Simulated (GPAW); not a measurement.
Computed results, one entry a study.

How BN (Qingsongite) absorbs and reflects light. It takes space group F-43m (No. 216, cubic). Conventional cell: a = 3.615 Å, b = 3.615 Å, c = 3.615 Å, α = 90.00°, β = 90.00°, γ = 90.00°. Nearest to N lie 4 B at 1.57 Å. B has 4 N at 1.57 Å nearest. Farther neighbours and most contacts between anions are not listed. The calculation used DFT, LDA, plane-wave PAW (GPAW data sets), scalar-relativistic, RPA, optical limit (and 2 further levels or steps) in GPAW 26.7.0, with response mesh 16×16×16, line width 0.15 eV, local field cutoff 50 eV, cutoff 500 eV, RPA kernel in one of its runs. The electronic dielectric constant ε∞, mean over x, y and z (by symmetry where fewer were run) (RPA) is 4.58. The main peak of Im epsilon, first axis is 11.8 eV. It took 3 runs, 22 s in all on 1 thread of Arm Neoverse V1, shared host (the runs of this entry). At this level (LDA, RPA) BN has ε∞ = 4.58 and n = 2.14 at 1550 nm, and Im ε peaks at 11.8 eV. On the mesh the gap is 4.29 eV and the least direct gap 8.66 eV, so on this mesh the band edges lie at different points. Excitons and phonon-assisted transitions are missing; LDA gaps are as a rule too small, which pulls the onset down and ε∞ up.

```
N B
1.0
     0.00000    1.80750    1.80750
     1.80750    0.00000    1.80750
     1.80750    1.80750    0.00000
N B
1 1
Direct
  0.75000 0.75000 0.75000
  0.00000 0.00000 0.00000
```

[Machine, clock and banner lines and Python warnings are left out of the logs.]

[Logs are printed without paths, hosts, clocks, repeated set-up lines and the standing remarks that a program may print on its own settings, such as how far it seeks lower states.]

[Hosts, paths, dates, database ids (printed as entryN), source tags and the programs' standing remarks are cut or masked in the printed files.]
